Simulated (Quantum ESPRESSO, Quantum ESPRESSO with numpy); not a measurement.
# MgS (Niningerite): band edges, effective masses and transport, part 4 of 4

How do electrons and holes move in MgS (Niningerite)? Find the band edges, their curvature and the transport coefficients against doping.

Quantum ESPRESSO 7.5; DFT PBEsol, scalar-relativistic, plane waves, PseudoDojo norm-conserving pseudopotentials.

So far, gap on the ground-state mesh (eV): step 2 (a first look on a coarse mesh) 2.70; step 3 (ground state) 2.70.

### Step 6. Transport from the interpolated bands

The bands are interpolated by star functions and summed on a fine mesh. With rigid bands and one relaxation time τ, the Seebeck coefficient is free of τ and the conductivities scale with it.

This step: DFT PBEsol, scalar-relativistic, plane waves, PseudoDojo norm-conserving pseudopotentials (Quantum ESPRESSO with numpy post-processing).

Numbers from this step:

- hole density-of-states mass at 300 K: 3.78 m_e, all valleys
- electron density-of-states mass at 300 K: 0.738 m_e, all valleys; rough where light
- gap used: 2.703 eV

Rigid bands, constant relaxation time; rows that the mesh does not resolve are left out; x, y and z agree. Transport, by row, the first 40 of 48 rows:

| T (K) | doping (cm^-3, + holes) | mu - E_VBM (eV) | S x (uV/K) | sigma/tau x (1/(Ω m s)) | kappa_e/tau x (W/(m K s)) | S² sigma/tau x (W/(m K² s)) | R_H, B along z (cm³/C) | Lorenz number (1e-8 V²/K²) | conductivity mass (m_e) | minority/majority carriers | mean S with tau ~ 1/DOS (uV/K) |
| --- | --- | --- | --- | --- | --- | --- | --- | --- | --- | --- | --- |
| 300 | -1.00e21 | 3.143 | -24.3 | 6.55e19 | 4.76e14 | 3.86e10 | -0.00587 | 2.42 | 0.43 | 2.90e-54 | -10.6 |
| 300 | -3.00e20 | 2.91 | -50.6 | 2.21e19 | 1.54e14 | 5.67e10 | -0.0201 | 2.32 | 0.382 | 8.10e-50 | -30.4 |
| 300 | -1.00e20 | 2.8 | -98.7 | 7.67e18 | 4.94e13 | 7.48e10 | -0.0606 | 2.15 | 0.367 | 1.70e-47 | -67.8 |
| 300 | -3.00e19 | 2.735 | -176.7 | 2.34e18 | 1.40e13 | 7.32e10 | -0.202 | 1.98 | 0.361 | 7.00e-46 | -136.1 |
| 300 | -1.00e19 | 2.696 | -261.9 | 7.89e17 | 4.52e12 | 5.41e10 | -0.606 | 1.91 | 0.357 | 9.40e-45 | -215.9 |
| 300 | -3.00e18 | 2.661 | -362 | 2.38e17 | 1.34e12 | 3.11e10 | -2.02 | 1.88 | 0.356 | 1.20e-43 | -313.7 |
| 300 | -1.00e18 | 2.632 | -455.6 | 7.93e16 | 4.45e11 | 1.65e10 | -6.05 | 1.87 | 0.355 | 1.10e-42 | -406.6 |
| 300 | -1.00e17 | 2.572 | -653.5 | 7.94e15 | 4.44e10 | 3.39e9 | -60.5 | 1.86 | 0.355 | 1.20e-40 | -604.2 |
| 300 | 1.00e17 | 0.1944 | 858.1 | 3.02e15 | 1.55e10 | 2.23e9 | 53.9 | 1.71 | 0.932 | 1.20e-40 | 823.1 |
| 300 | 1.00e18 | 0.1349 | 659.7 | 3.02e16 | 1.55e11 | 1.32e10 | 5.39 | 1.71 | 0.932 | 1.20e-42 | 624.7 |
| 300 | 3.00e18 | 0.1064 | 565.1 | 9.06e16 | 4.65e11 | 2.89e10 | 1.8 | 1.71 | 0.933 | 1.30e-43 | 530.2 |
| 300 | 1.00e19 | 0.0749 | 461.5 | 3.02e17 | 1.55e12 | 6.43e10 | 0.538 | 1.71 | 0.933 | 1.10e-44 | 426.7 |
| 300 | 3.00e19 | 0.0456 | 367.4 | 9.05e17 | 4.69e12 | 1.22e11 | 0.179 | 1.73 | 0.934 | 1.20e-45 | 333 |
| 300 | 1.00e20 | 0.0111 | 265.6 | 3.00e18 | 1.60e13 | 2.12e11 | 0.053 | 1.77 | 0.939 | 9.70e-47 | 232.2 |
| 300 | 3.00e20 | -0.0268 | 177.5 | 8.86e18 | 5.02e13 | 2.79e11 | 0.0172 | 1.89 | 0.954 | 7.40e-48 | 145.8 |
| 300 | 1.00e21 | -0.0905 | 97.4 | 2.83e19 | 1.79e14 | 2.69e11 | 0.00494 | 2.11 | 0.996 | 1.90e-49 | 72.4 |
| 600 | -1.00e21 | 3.137 | -48.7 | 6.51e19 | 9.21e14 | 1.54e11 | -0.00585 | 2.36 | 0.433 | 2.30e-27 | -22.9 |
| 600 | -3.00e20 | 2.899 | -96.2 | 2.17e19 | 2.80e14 | 2.01e11 | -0.0201 | 2.14 | 0.389 | 7.70e-25 | -62 |
| 600 | -1.00e20 | 2.778 | -166.1 | 7.51e18 | 8.88e13 | 2.07e11 | -0.0605 | 1.97 | 0.375 | 2.40e-23 | -123.8 |
| 600 | -3.00e19 | 2.691 | -259.1 | 2.28e18 | 2.58e13 | 1.53e11 | -0.202 | 1.88 | 0.37 | 4.30e-22 | -212.1 |
| 600 | -1.00e19 | 2.627 | -350.4 | 7.65e17 | 8.49e12 | 9.39e10 | -0.606 | 1.85 | 0.368 | 4.50e-21 | -301.5 |
| 600 | -3.00e18 | 2.562 | -452.9 | 2.30e17 | 2.54e12 | 4.72e10 | -2.02 | 1.84 | 0.368 | 5.20e-20 | -403.3 |
| 600 | -1.00e18 | 2.504 | -547.2 | 7.67e16 | 8.45e11 | 2.30e10 | -6.06 | 1.84 | 0.367 | 4.80e-19 | -497.4 |
| 600 | -1.00e17 | 2.385 | -745.4 | 7.67e15 | 8.44e10 | 4.26e9 | -60.6 | 1.83 | 0.367 | 4.80e-17 | -695.6 |
| 600 | 1.00e17 | 0.4422 | 943 | 2.86e15 | 3.03e10 | 2.54e9 | 50.5 | 1.77 | 0.986 | 4.80e-17 | 904.6 |
| 600 | 1.00e18 | 0.3231 | 744.6 | 2.86e16 | 3.03e11 | 1.58e10 | 5.05 | 1.77 | 0.986 | 4.80e-19 | 706.2 |
| 600 | 3.00e18 | 0.2662 | 649.9 | 8.57e16 | 9.08e11 | 3.62e10 | 1.68 | 1.77 | 0.986 | 5.40e-20 | 611.6 |
| 600 | 1.00e19 | 0.2037 | 546.3 | 2.86e17 | 3.03e12 | 8.52e10 | 0.505 | 1.77 | 0.987 | 4.80e-21 | 507.9 |
| 600 | 3.00e19 | 0.1462 | 451.9 | 8.56e17 | 9.10e12 | 1.75e11 | 0.168 | 1.77 | 0.987 | 5.30e-22 | 413.6 |
| 600 | 1.00e20 | 0.0815 | 349.1 | 2.85e18 | 3.05e13 | 3.47e11 | 0.0502 | 1.79 | 0.99 | 4.50e-23 | 311.2 |
| 600 | 3.00e20 | 0.0176 | 257.4 | 8.48e18 | 9.31e13 | 5.61e11 | 0.0166 | 1.83 | 0.998 | 4.40e-24 | 220.3 |
| 600 | 1.00e21 | -0.0693 | 163.5 | 2.76e19 | 3.24e14 | 7.39e11 | 0.00486 | 1.95 | 1.02 | 2.40e-25 | 129.3 |
| 900 | -1.00e21 | 3.127 | -72.5 | 6.45e19 | 1.32e15 | 3.39e11 | -0.00583 | 2.28 | 0.437 | 2.90e-18 | -37 |
| 900 | -3.00e20 | 2.879 | -134.2 | 2.12e19 | 3.92e14 | 3.83e11 | -0.02 | 2.05 | 0.398 | 2.40e-16 | -91.4 |
| 900 | -1.00e20 | 2.741 | -213 | 7.31e18 | 1.26e14 | 3.32e11 | -0.0603 | 1.91 | 0.385 | 4.20e-15 | -165.2 |
| 900 | -3.00e19 | 2.627 | -310.5 | 2.22e18 | 3.71e13 | 2.14e11 | -0.201 | 1.86 | 0.381 | 6.10e-14 | -260.2 |
| 900 | -1.00e19 | 2.536 | -403.3 | 7.42e17 | 1.23e13 | 1.21e11 | -0.604 | 1.84 | 0.38 | 5.90e-13 | -352.1 |
| 900 | -3.00e18 | 2.441 | -506.4 | 2.23e17 | 3.68e12 | 5.72e10 | -2.01 | 1.83 | 0.379 | 6.70e-12 | -454.8 |
| 900 | -1.00e18 | 2.355 | -600.9 | 7.44e16 | 1.22e12 | 2.69e10 | -6.04 | 1.83 | 0.379 | 6.10e-11 | -549.2 |
| 900 | -1.00e17 | 2.176 | -799.2 | 7.44e15 | 1.22e11 | 4.75e9 | -60.4 | 1.83 | 0.379 | 6.10e-9 | -747.5 |

Mean of the diagonal. The Seebeck coefficient by p-type doping:

| p-type doping (cm^-3) | 300 K (μV/K) | 600 K (μV/K) | 900 K (μV/K) |
| --- | --- | --- | --- |
| 1.0e17 | 858 | 943 | 995 |
| 1.0e18 | 660 | 745 | 797 |
| 3.0e18 | 565 | 650 | 702 |
| 1.0e19 | 462 | 546 | 598 |
| 3.0e19 | 367 | 452 | 504 |
| 1.0e20 | 266 | 349 | 401 |
| 3.0e20 | 178 | 257 | 308 |
| 1.0e21 | 97.4 | 164 | 210 |

Density of states against energy, zero at the valence-band maximum; read off at these points:

| energy (eV) | density of states (states/eV/cell) |
| --- | --- |
| -1.40 | 1.98 |
| -1.28 | 2.04 |
| -1.20 | 1.95 |
| -1.08 | 2.02 |
| -1.00 | 1.84 |
| -0.80 | 1.96 |
| -0.66 | 2.04 |
| -0.60 | 2.00 |
| -0.40 | 1.13 |
| -0.20 | 0.77 |
| 0.00 | 0.031 |
| 0.20 | 0 |
| 0.40 | 0 |
| 0.60 | 0 |
| 0.80 | 0 |
| 1.00 | 0 |
| 1.20 | 0 |
| 1.40 | 0 |
| 1.60 | 0 |
| 1.80 | 0 |
| 2.00 | 0 |
| 2.20 | 0 |
| 2.40 | 0 |
| 2.60 | 0 |
| 2.80 | 0.0540 |
| 3.00 | 0.086 |
| 3.20 | 0.138 |
| 3.40 | 0.205 |
| 3.60 | 0.248 |
| 3.80 | 0.357 |
| 4.00 | 0.37 |
| 4.20 | 0.517 |

Settings: bands on 22×22×22 points, 2036 star functions (5 a point), sums on 120×120×120; no shift of the gap.

The thermal density-of-states mass of electrons, 0.74 mₑ, agrees with 0.73 mₑ from the curvature and the valley count.

### Step 7. What came out

```yaml
gap: 2.703 eV, indirect
valence_band_maximum: Γ
conduction_band_minimum: X
electron_masses_m: 0.289, 0.289, 0.527
electron_valleys: 3
hole_masses_along_100_from_the_top_branch_down_m: 0.934, 0.934, 0.243
hole_masses_along_111_from_the_top_branch_down_m: 2.36, 2.36, 0.185
seebeck_coefficient_at_300_k_n_type_1e19_cm_minus3_x_y_z: -262, -262, -262 µV/K
seebeck_coefficient_at_300_k_p_type_1e19_cm_minus3_x_y_z: 462, 462, 462 µV/K
```

What this shows: MgS (Niningerite) has an indirect gap of 2.70 eV at this level, from Γ to X, with conductivity masses of 0.34 mₑ (from the curvature) for electrons and 0.93 mₑ (thermal average) for holes. The conduction valley is anisotropic: its heaviest mass is 1.8 times its lightest. The valence top is 3-fold degenerate, so holes have several branches whose masses depend on direction. At 1e20 cm⁻³ and 300 K the power factor over τ is larger for holes, by a factor of 2.8; equal relaxation times are assumed, which favours heavy bands. Between 1e17 and 1e18 cm⁻³ the Seebeck coefficient of holes falls by 198 µV/K, the (k/e) ln 10 = 198 µV/K a decade of a non-degenerate gas. Semilocal functionals usually give gaps that are too small, and light masses that are too light along with them. Without spin–orbit coupling the valence top is threefold; the coupling would split off one band and change the heavy-hole masses.

Measured cost of this study's runs, whether or not they are used above (Quantum ESPRESSO's pw.x, PBEsol, MgS, 2 atoms, cutoff 84 Ry), all on 4 MPI ranks of Arm Neoverse V1, shared host:

| run | k-mesh | dense mesh | wall time |
| --- | --- | --- | --- |
| SCF | 6×6×6 | – | 3.4 s |
| SCF | 8×8×8 | – | 7 s |
| states at fixed density | 22×22×22 | 22×22×22 | 51 s |
| bands at fixed density | – | – | 24 s |

Each time is that of one step. Some steps read the files of earlier runs, which need not all be listed here.

[Launcher and loader lines and one remark on files are left out of these logs.]

[Logs are printed without paths, hosts, clocks, repeated set-up lines and the standing remarks that a program may print on its own settings, such as how far it seeks lower states.]

[Hosts, paths, dates, database ids (printed as entryN), source tags and the programs' standing remarks are cut or masked in the printed files.]
